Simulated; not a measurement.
**The vacancy V_Cl (site 1) in K2SnCl6 (P2_1/c) at charge 0**

Aim: the structure, spin and electronic states of V_Cl (site 1) in K2SnCl6 (P2_1/c) with charge 0. The model is a cell of 54 host atoms with 1 Cl taken out.

Main program and level: unnamed code; plane-wave PAW DFT, PBEsol; relaxation and single points of a defect supercell.

**1. Set-up**

The cell holds 53 atoms: 12 K, 6 Sn and 35 Cl. Its edges and angles: a = 15.861 Å, b = 10.129 Å, c = 12.111 Å, α = 66.5°, β = 120.6°, γ = 106.8°. It derives from K2SnCl6 (space group P2_1/c). Nearest the centre at fractional (0.389, 0.604, 0.242): Sn17 at 2.44 Å, K4 at 3.19 Å, K7 at 3.20 Å, Cl41 at 3.45 Å, Cl46 at 3.46 Å, Cl19 at 3.47 Å, Cl22 at 3.47 Å, Cl29 at 3.71 Å.

Screening for the image-charge correction: ε∞ = 2.87, ε0 = principal values (5.71, 6.14, 6.27), from a response run on this crystal (DFPT, PBEsol) at that run's own cell.

The cell's shortest repeat is 10.1 Å.

The run is spin-polarised, with the moment locked to 1 μB.

**2. Geometry, PBEsol**

Each atom starts 0.05 Å or so off its site in a random direction. Forces are taken at one point at (¼, ¼, ¼). The electron count is odd, so at least one spin is unpaired; this run locks the moment at 1 μB.

q0_M1.relax/input.yaml reads:

```yaml
crystal:
  lattice:
    - [14.09296941, 7.27671079, 0.02961497]
    - [-7.0464847, 7.27671079, -0.01480748]
    - [-6.96944623, 0.0, 9.90513841]
  atoms:
    - { symbol: K, position: [0.05718115, 0.38136179, 0.7491195] }
    - { symbol: K, position: [0.39051448, 0.04802845, 0.7491195] }
    - { symbol: K, position: [0.72384781, 0.71469512, 0.7491195] }
    - { symbol: K, position: [0.27615219, 0.28530488, 0.2508805] }
    - { symbol: K, position: [0.60948552, 0.95197155, 0.2508805] }
    - { symbol: K, position: [0.94281885, 0.61863821, 0.2508805] }
    - { symbol: K, position: [0.26481919, 0.79663787, 0.2491195] }
    - { symbol: K, position: [0.59815252, 0.46330454, 0.2491195] }
    - { symbol: K, position: [0.93148586, 0.12997121, 0.2491195] }
    - { symbol: K, position: [0.06851414, 0.87002879, 0.7508805] }
    - { symbol: K, position: [0.40184748, 0.53669546, 0.7508805] }
    - { symbol: K, position: [0.73518081, 0.20336213, 0.7508805] }
    - { symbol: Sn, position: [0.16666667, 0.33333333, 0.5] }
    - { symbol: Sn, position: [0.5, 0.0, 0.5] }
    - { symbol: Sn, position: [0.83333333, 0.66666667, 0.5] }
    - { symbol: Sn, position: [0.0, 0.0, 0.0] }
    - { symbol: Sn, position: [0.33333333, 0.66666667, 0.0] }
    - { symbol: Sn, position: [0.66666667, 0.33333333, 0.0] }
    - { symbol: Cl, position: [0.16615857, 0.55672598, 0.96869942] }
    - { symbol: Cl, position: [0.4994919, 0.22339265, 0.96869942] }
    - { symbol: Cl, position: [0.83282523, 0.89005931, 0.96869942] }
    - { symbol: Cl, position: [0.29228146, 0.90087267, 0.96415907] }
    - { symbol: Cl, position: [0.62561479, 0.56753934, 0.96415907] }
    - { symbol: Cl, position: [0.95894813, 0.23420601, 0.96415907] }
    - { symbol: Cl, position: [0.18423554, 0.59287992, 0.46869942] }
    - { symbol: Cl, position: [0.51756887, 0.25954658, 0.46869942] }
    - { symbol: Cl, position: [0.8509022, 0.92621325, 0.46869942] }
    - { symbol: Cl, position: [0.1490978, 0.07378675, 0.53130058] }
    - { symbol: Cl, position: [0.48243113, 0.74045342, 0.53130058] }
    - { symbol: Cl, position: [0.81576446, 0.40712008, 0.53130058] }
    - { symbol: Cl, position: [0.3301787, 0.97666716, 0.46415907] }
    - { symbol: Cl, position: [0.66351204, 0.64333383, 0.46415907] }
    - { symbol: Cl, position: [0.99684537, 0.3100005, 0.46415907] }
    - { symbol: Cl, position: [0.00315463, 0.6899995, 0.53584093] }
    - { symbol: Cl, position: [0.33648796, 0.35666617, 0.53584093] }
    - { symbol: Cl, position: [0.6698213, 0.02333284, 0.53584093] }
    - { symbol: Cl, position: [0.27771321, 0.72975885, 0.75807086] }
    - { symbol: Cl, position: [0.61104654, 0.39642552, 0.75807086] }
    - { symbol: Cl, position: [0.94437988, 0.06309219, 0.75807086] }
    - { symbol: Cl, position: [0.04105187, 0.76579399, 0.03584093] }
    - { symbol: Cl, position: [0.37438521, 0.43246066, 0.03584093] }
    - { symbol: Cl, position: [0.70771854, 0.09912733, 0.03584093] }
    - { symbol: Cl, position: [0.05562012, 0.93690781, 0.24192914] }
    - { symbol: Cl, position: [0.72228679, 0.27024115, 0.24192914] }
    - { symbol: Cl, position: [0.16717477, 0.10994069, 0.03130058] }
    - { symbol: Cl, position: [0.5005081, 0.77660735, 0.03130058] }
    - { symbol: Cl, position: [0.83384143, 0.44327402, 0.03130058] }
    - { symbol: Cl, position: [0.22726817, 0.2802039, 0.74192914] }
    - { symbol: Cl, position: [0.5606015, 0.94687056, 0.74192914] }
    - { symbol: Cl, position: [0.89393483, 0.61353723, 0.74192914] }
    - { symbol: Cl, position: [0.10606517, 0.38646277, 0.25807086] }
    - { symbol: Cl, position: [0.4393985, 0.05312944, 0.25807086] }
    - { symbol: Cl, position: [0.77273183, 0.7197961, 0.25807086] }
  host:
    repeats: [1, 1, 1]
    atoms:
      - { symbol: K, position: [0.05718115, 0.38136179, 0.7491195] }
      - { symbol: K, position: [0.39051448, 0.04802845, 0.7491195] }
      # ... 52 more atoms of the perfect host
basis:
  ecutwfc: 420
  xc_grid: 2
hamiltonian:
  xc: pbesol
kpoints:
  mp_grid: { grid: [1, 1, 1], shift: [0.25, 0.25, 0.25] }
magnetization:
  spin_polarized: true
  initial_magnetization: 1
  spin_locking: { lock_magnetization: hard }
scf:
  occupations: { method: fixed }
  max_iter: 100
output:
  forces: true
  charged_corrections:
    epsilon: 2.87
    static_epsilon: [[6.18, 0.0, -0.06], [0.0, 5.71, 0.0], [-0.06, 0.0, 6.23]]
    defect_position: [0.388953, 0.603574, 0.241929]
relax:
  f_tol: 0.02
  max_steps: 80
  random_displacement: { amplitude: 0.05, seed: 9271 }
checkpoint:
  write: "../q0_M1.relax.run"
  compress: false
  write_wavefunctions: true
  write_every: 100000
```

Started as:

```bash
$ dft run input.yaml --threads 4 --pin off --max-ram 7536MiB --backend cpu --events-out ev --progress --plain --runs-dir out
```

Numbers of over 12 decimals in the logs are rounded to 6 here.

Log:

```text
[... repeated set-up lines and file paths are left out, and long positions are rounded to six places ...]
Engine: dft, aarch64-unknown-linux-gnu
Pseudopotentials: kind: paw
Pseudopotential: K, paw, valence charge 9, recommended cutoff 420 eV (normal), K.paw
Pseudopotential: Sn, paw, valence charge 14, recommended cutoff 420 eV (normal), Sn.paw
Pseudopotential: Cl, paw, valence charge 7, recommended cutoff 420 eV (normal), Cl.paw
Functional definition: PBEsol
  exchange = pbesol_x
  correlation = pbesol_c
Crystal: 53 atoms, lattice volume = 1525.918 Å³
Basis set: ecut = 420 eV, 29843 PW (Γ), exchange–correlation on 216×144×162 points (8 copies of the dense FFT grid, shifted against one another)
Bands: 272, of which v1, the nominal top of the filled ones, is band 219 counted from 1 (218 counted from 0)
Symmetry: 1 space group operations
k-points: 1
Non-local potential: K, projectors of the file, l = 0: 3, l = 1: 2, l = 2: 2
Non-local potential: Sn, projectors of the file, l = 0: 2, l = 1: 2, l = 2: 2, l = 3: 2
Non-local potential: Cl, projectors of the file, l = 0: 2, l = 1: 2, l = 2: 2
PAW form: soft (Blöchl's): semilocal exchange-correlation on the pseudo side does not see the compensation charge
PAW frozen core: K, regenerated for the run's functional, and the local potential with it (the file was generated under x = pbe(κ = 0.804, μ = 0.219515), c = pbe(β = 0.066725))
PAW frozen core: Sn, regenerated for the run's functional, and the local potential with it (the file was generated under x = pbe(κ = 0.804, μ = 0.219515), c = pbe(β = 0.066725))
PAW frozen core: Cl, regenerated for the run's functional, and the local potential with it (the file was generated under x = pbe(κ = 0.804, μ = 0.219515), c = pbe(β = 0.066725))
PAW one-centre angular grid: K, 110 points (default); XC on 64 Gauss nodes
PAW one-centre angular grid: Sn, 590 points (default); XC on 64 Gauss nodes
PAW one-centre angular grid: Cl, 110 points (default); XC on 64 Gauss nodes
Initial density: superposition of atomic densities (chi_scale 0.1, normalization cell, long waves kept (reshape's long-wave potential 0.17 eV rms))
Starting moments: Σ|m| = 1 μB on 53 of 53 sites
Initial wavefunctions: pseudopotential atomic-orbital guess
Functional: x = pbesol(κ = 0.804, μ = 0.123457), c = pbesol(β = 0.046)
SCF iter   1: F=—  HF=-91117.186891 eV  |F-HF|=—  |Δ(HF+E_count)|=         —  Δρ=2.22e-2 (↑2.14e-2 ↓2.22e-2)  dr2=4.60e1  dr2_m=7.82e-2  M=1.000 μB ∫|m|=1.054 μB  β_m=0.30  ethr=3.10e-3  ⟨swp⟩=5.0  Hψ=1614  notcnv=0  defer=102
preconditioner: auto → Resta (q_TF=auto, 2.215 Å⁻¹)  ε∞=2.9  [insulator: Δε(μ)=1.436 eV  Ē_g=12.941 eV  n_scr=286 (ndim 8)  ℏωp=17.9 eV  f_vac=0.024  ε∞_Penn≈2.9]
spin=Collinear: Resta preconditioning applied to the charge; magnetization (m = ρ↑ − ρ↓) channel mixes plain (no charge-response kernel on spin).
SCF iter   2: F=—  HF=-91105.377112 eV  |F-HF|=—  |Δ(HF+E_count)|=    1.18e1  Δρ=1.36e-2 (↑1.30e-2 ↓1.36e-2)  dr2=1.91e1  dr2_m=4.21e-2  M=1.000 μB ∫|m|=1.058 μB  β_m=0.55  ethr=3.10e-3  ⟨swp⟩=2.5  Hψ=948  notcnv=0  defer=97
SCF iter   3: F=—  HF=-91096.463385 eV  |F-HF|=—  |Δ(HF+E_count)|=    8.91e0  Δρ=3.20e-3 (↑3.14e-3 ↓3.20e-3)  dr2=1.16e0  dr2_m=1.98e-3  M=1.000 μB ∫|m|=1.074 μB  β_m=0.72  ethr=3.10e-3  ⟨swp⟩=3.0  Hψ=904  notcnv=0  defer=103
SCF iter   4: F=—  HF=-91096.010841 eV  |F-HF|=—  |Δ(HF+E_count)|=   4.53e-1  Δρ=8.91e-4 (↑8.85e-4 ↓8.91e-4)  dr2=8.41e-2  dr2_m=2.51e-5  M=1.000 μB ∫|m|=1.083 μB  β_m=0.80  ethr=2.65e-4  ⟨swp⟩=2.0  Hψ=749  notcnv=0  defer=103
SCF iter   5: F=—  HF=-91096.017789 eV  |F-HF|=—  |Δ(HF+E_count)|=   6.95e-3  Δρ=2.68e-4 (↑2.66e-4 ↓2.68e-4)  dr2=5.33e-3  dr2_m=5.86e-6  M=1.000 μB ∫|m|=1.083 μB  β_m=0.89  ethr=1.92e-5  ⟨swp⟩=3.0  Hψ=739  notcnv=0  defer=103
SCF iter   6: F=—  HF=-91096.024478 eV  |F-HF|=—  |Δ(HF+E_count)|=   6.69e-3  Δρ=1.00e-4 (↑9.88e-5 ↓1.00e-4)  dr2=1.16e-3  dr2_m=5.31e-7  M=1.000 μB ∫|m|=1.083 μB  β_m=0.83  ethr=1.22e-6  ⟨swp⟩=2.0  Hψ=801  notcnv=0  defer=103
SCF iter   7: F=—  HF=-91096.024918 eV  |F-HF|=—  |Δ(HF+E_count)|=   4.40e-4  Δρ=2.68e-5 (↑2.68e-5 ↓2.61e-5)  dr2=8.21e-5  dr2_m=8.56e-8  M=1.000 μB ∫|m|=1.083 μB  β_m=0.92  ethr=2.65e-7  ⟨swp⟩=2.0  Hψ=798  notcnv=0  defer=103
SCF iter   8: F=—  HF=-91096.025090 eV  |F-HF|=—  |Δ(HF+E_count)|=   1.72e-4  Δρ=9.82e-6 (↑9.82e-6 ↓9.59e-6)  dr2=1.09e-5  dr2_m=4.38e-9  M=1.000 μB ∫|m|=1.083 μB  β_m=0.92  ethr=2.29e-9  ⟨swp⟩=4.5  Hψ=1638  notcnv=0
SCF iter   9: F=-91096.025109 eV  HF=-91096.025108 eV  |F-HF|=1.65e-6  |Δ(HF+E_count)|=   1.81e-5  Δρ=3.17e-6 (↑3.17e-6 ↓3.02e-6)  dr2=1.29e-6  dr2_m=9.79e-10  M=1.000 μB ∫|m|=1.083 μB  ethr=2.29e-9  ⟨swp⟩=4.5  Hψ=1501  notcnv=0
SCF 1 converged in 9 iterations: F = -91096.025109 eV  dr2 = 1.29e-6
  greatest PAW one-centre occupation: 0.995 electrons in one spin orbital (limit 2), on the Sn atom at site 16 (counted from 0), in its partial waves of l = 2
relax step   1: F+E_penalty+E_count = -91096.02510946 eV  Δ(F+E_penalty+E_count) = +0.000e0 eV  max|allowed force component| = 1.130e0 eV/Å  Δτ_max = 0.0000 Å  (9 SCF iters, dr2 threshold 1.00e-5 eV, accepted)
[... the SCF cycles and remarks between the steps are left out from here to the last step ...]
relax step   2: F+E_penalty+E_count = -91096.47232316 eV  Δ(F+E_penalty+E_count) = -4.472e-1 eV  max|allowed force component| = 2.767e-1 eV/Å  Δτ_max = 0.1623 Å  (6 SCF iters, dr2 threshold 7.98e-5 eV, accepted)
relax step   3: F+E_penalty+E_count = -91096.56385096 eV  Δ(F+E_penalty+E_count) = -9.153e-2 eV  max|allowed force component| = 5.484e-2 eV/Å  Δτ_max = 0.1610 Å  (7 SCF iters, dr2 threshold 4.79e-6 eV, accepted)
relax step   4: F+E_penalty+E_count = -91096.57512871 eV  Δ(F+E_penalty+E_count) = -1.128e-2 eV  max|allowed force component| = 2.785e-2 eV/Å  Δτ_max = 0.0502 Å  (8 SCF iters, accepted)
SCF iter   1: F=—  HF=-91096.579930 eV  |F-HF|=—  |Δ(HF+E_count)|=         —  Δρ=4.44e-4 (↑4.12e-4 ↓4.44e-4)  dr2=1.40e-2  dr2_m=4.12e-5  M=1.000 μB ∫|m|=1.095 μB  β_m=0.30  ethr=3.30e-5  ⟨swp⟩=5.0  Hψ=1149  notcnv=0  defer=103
SCF iter   2: F=—  HF=-91096.576802 eV  |F-HF|=—  |Δ(HF+E_count)|=   3.13e-3  Δρ=2.73e-4 (↑2.48e-4 ↓2.73e-4)  dr2=5.16e-3  dr2_m=2.40e-5  M=1.000 μB ∫|m|=1.094 μB  β_m=0.52  ethr=3.21e-6  ⟨swp⟩=2.0  Hψ=596  notcnv=0  defer=103
SCF iter   3: F=—  HF=-91096.575177 eV  |F-HF|=—  |Δ(HF+E_count)|=   1.62e-3  Δρ=6.10e-5 (↑5.80e-5 ↓6.10e-5)  dr2=1.48e-4  dr2_m=2.57e-6  M=1.000 μB ∫|m|=1.094 μB  β_m=0.72  ethr=1.18e-6  ⟨swp⟩=2.0  Hψ=850  notcnv=0  defer=103
SCF iter   4: F=—  HF=-91096.575155 eV  |F-HF|=—  |Δ(HF+E_count)|=   2.24e-5  Δρ=1.11e-5 (↑1.11e-5 ↓1.10e-5)  dr2=1.21e-5  dr2_m=8.10e-8  M=1.000 μB ∫|m|=1.094 μB  β_m=0.71  ethr=3.38e-8  ⟨swp⟩=2.0  Hψ=885  notcnv=0  defer=96
SCF iter   5: F=—  HF=-91096.576561 eV  |F-HF|=—  |Δ(HF+E_count)|=   1.41e-3  Δρ=4.04e-6 (↑4.04e-6 ↓3.99e-6)  dr2=1.18e-6  dr2_m=3.32e-9  M=1.000 μB ∫|m|=1.094 μB  β_m=0.86  ethr=2.77e-9  ⟨swp⟩=2.0  Hψ=733  notcnv=0  defer=96
SCF iter   6: F=—  HF=-91096.576562 eV  |F-HF|=—  |Δ(HF+E_count)|=   1.08e-6  Δρ=1.26e-6 (↑1.22e-6 ↓1.26e-6)  dr2=1.34e-7  dr2_m=3.79e-10  M=1.000 μB ∫|m|=1.094 μB  β_m=0.88  ethr=2.69e-10  ⟨swp⟩=2.0  Hψ=791  notcnv=0  defer=96
SCF iter   7: F=-91096.576562 eV  HF=-91096.576562 eV  |F-HF|=9.88e-9  |Δ(HF+E_count)|=   9.45e-8  Δρ=5.11e-7 (↑4.54e-7 ↓5.11e-7)  dr2=2.24e-8  dr2_m=1.14e-10  M=1.000 μB ∫|m|=1.094 μB  ethr=2.29e-11  ⟨swp⟩=4.0  Hψ=1355  notcnv=0
SCF 5 converged in 7 iterations: F = -91096.576562 eV  dr2 = 2.24e-8
relax step   5: F+E_penalty+E_count = -91096.57656241 eV  Δ(F+E_penalty+E_count) = -1.434e-3 eV  max|allowed force component| = 9.586e-3 eV/Å  Δτ_max = 0.0327 Å  (7 SCF iters, accepted)
NSCF: frozen V_eff on 1 k-points
the band table was solved once a step of the walk had ended and its energy, with any forces and stress, was formed, with the checks that follow a solve (2696 applications of the Hamiltonian). They found nothing against the state; [...]
SCF converged after 7 iterations
Stability checked in part: among states of this total moment the steps that led to this state did not find it unstable. No probe was made; neither looks for a lower state of another moment (fixed_total_moment; see scf.lower_state_search)
Magnetization: 1.0000 μB (219.0000 up, 218.0000 down)
Absolute magnetization: 1.0588 μB (∫|ρ↑−ρ↓|, with the PAW one-centre terms)
Spin contamination: 0.0013 ħ² per cell (⟨S²⟩ above its minimum at these occupations)
Per-site moments (μB) at R_I (Å): [(0.000374706, 1.306600), (-9.700719413483434e-5, 1.320486), (1.1404882833719974e-5, 1.300644), [... 50 left out ...]
Free energy (F): -91096.576562 eV
Harris-Foulkes:  -91096.576562 eV  (|F-HF|=9.88e-9)
Internal energy: -91096.576562 eV  (E = F + TS)
E sigma→0 (E₀):  -91096.576562 eV
Fermi energy:    3.530968 (↑ 3.530968, ↓ 1.500544) eV
--- Per-component energies (eV) ---
  E_band       = -3191.425360
  E_kinetic    = 9798.118937
  E_local      = -26510.259718  (includes V_loc(G=0)·N_el)
  E_nonlocal   = 1005.216879
  E_hartree    = 10868.955466
  E_xc         = -7570.236144
  E_vxc        = -6775.300450  (∫ρ·V_xc dr)
  E_paw        = -56034.282246  (= ΣΔE_a)
  E_vpaw       = -2447.116251  (= ΣTr[D̂ρ^β])
  E_aug_tail   = 0.003249  (compensation charges beyond the density's cutoff)
  E_ewald      = -22659.841769
  E_core_change = 5.748784  (= ΣΔE_core)
  E_smearing   = -0.000000  (= −TS)
  E_closure    = -0.000000  (closes the sum)
  Σ components = -91096.576562   (vs F -91096.576562, Δ=0.00e0)
--- Forces (eV/Å), atoms counted from 1 ---
  atom   1  K     -0.00114607    -0.00223435     0.00072034
  atom   2  K     -0.00283760    -0.00022048    -0.00158335
  [... 1 atom left out ...]
  atom   4  K     -0.00237316     0.00059417     0.00536251
  [... 2 atoms left out ...]
  atom   7  K      0.00278366    -0.00127546     0.00332089
  [... 9 atoms left out ...]
  atom  17  Sn    -0.00153056     0.00958560     0.00066381
  [... 1 atom left out ...]
  atom  19  Cl     0.00271486    -0.00111223    -0.00239024
  [... 2 atoms left out ...]
  atom  22  Cl     0.00111819    -0.00141245    -0.00220130
  [... 6 atoms left out ...]
  atom  29  Cl     0.00157243    -0.00003948     0.00132847
  [... 2 atoms left out ...]
  atom  32  Cl    -0.00068530     0.00052353    -0.00150310
  [... 2 atoms left out ...]
  atom  35  Cl     0.00315854     0.00022796     0.00149912
  [... 5 atoms left out ...]
  atom  41  Cl    -0.00178780     0.00066711    -0.00034988
  [... 4 atoms left out ...]
  atom  46  Cl    -0.00045055    -0.00243220    -0.00274471
  [... 7 atoms left out ...]
  max |Σ_I F_I| component: 4.01e-5 eV/Å
--- Band table (eV) ---
  k-point 0 ↑: bands = ["-25.8999", "-25.8687", "-25.7851", "-25.7773", [... 264 left out ...] "10.1301", "10.1498", "10.1615", "10.2044"]
  k-point 0 ↓: bands = ["-25.8999", "-25.8688", "-25.7852", "-25.7774", [... 264 left out ...] "10.1365", "10.1538", "10.1703", "10.2109"]
--- Relaxed structure (5 steps of the walk, 5 accepted, 0 SCFs on fresh bases) ---
  F+E_penalty+E_count = -91096.57656241 eV   max|allowed force component| = 9.586e-3 eV/Å
  atoms:
    - { symbol: K, position: [0.059056, 0.381974, 0.753008] }
    - { symbol: K, position: [0.391289, 0.046924, 0.759591] }
    [... 1 atom left out ...]
    - { symbol: K, position: [0.266344, 0.276047, 0.242080] }
    [... 2 atoms left out ...]
    - { symbol: K, position: [0.256205, 0.811487, 0.246104] }
    [... 9 atoms left out ...]
    - { symbol: Sn, position: [0.333149, 0.664290, 0.000630] }
    [... 1 atom left out ...]
    - { symbol: Cl, position: [0.161099, 0.546296, 0.978366] }
    [... 2 atoms left out ...]
    - { symbol: Cl, position: [0.291818, 0.904034, 0.975616] }
    [... 6 atoms left out ...]
    - { symbol: Cl, position: [0.478816, 0.741767, 0.527460] }
    [... 2 atoms left out ...]
    - { symbol: Cl, position: [0.662773, 0.647085, 0.460006] }
    [... 2 atoms left out ...]
    - { symbol: Cl, position: [0.336527, 0.356182, 0.531777] }
    [... 5 atoms left out ...]
    - { symbol: Cl, position: [0.379322, 0.417266, 0.053559] }
    [... 4 atoms left out ...]
    - { symbol: Cl, position: [0.509795, 0.777548, 0.046615] }
    [... 7 atoms left out ...]
```

The job ended after 2.6 min (4 threads of Arm Neoverse V2, shared host; peak memory 4.3 GiB; 10 min of CPU time).

Relaxation path:

```csv
step,energy less that of the first step (eV),largest force component (eV/Å)
1,0.0000,1.1301
2,-0.4472,0.2767
3,-0.5387,0.0548
4,-0.5500,0.0278
5,-0.5515,0.0096
```

The atoms that moved most (Å, from the sites as typed, ahead of the random displacement, the mean shift of all atoms taken out):

```csv
atom,dx,dy,dz,length
K7,-0.196,0.037,-0.037,0.203
Cl41,0.062,-0.083,0.169,0.198
K4,-0.003,-0.147,-0.094,0.175
Cl46,0.026,0.066,0.145,0.162
Cl19,-0.056,-0.121,0.089,0.161
Cl22,-0.100,0.011,0.107,0.147
Cl44,0.076,0.092,-0.007,0.119
K8,0.092,0.048,-0.050,0.115
```

The largest force component ends at 0.0096 eV/Å, within the tolerance of 0.02 eV/Å. The energy fell by 0.55 eV, counted from the randomly displaced start.

Neighbours of the ideal centre at the end:

```csv
atom,distance (Å)
Sn17,2.438
K4,3.326
K7,3.409
Cl41,3.421
Cl46,3.424
Cl22,3.441
Cl19,3.478
Cl29,3.693
Cl35,3.748
```

[end of part 1 of 2]

[Logs are printed without paths, hosts, clocks, repeated set-up lines and the standing remarks that a program may print on its own settings, such as how far it seeks lower states.]

[Hosts, paths, dates, database ids (printed as entryN), source tags and the programs' standing remarks are cut or masked in the printed files.]

[A defect's name tells the site on which it was built; relaxed atoms can leave that site.]

[For some hosts the program warned that the k-mesh of the response run may be too coarse for force constants and the static dielectric constant; such warnings are not shown here.]
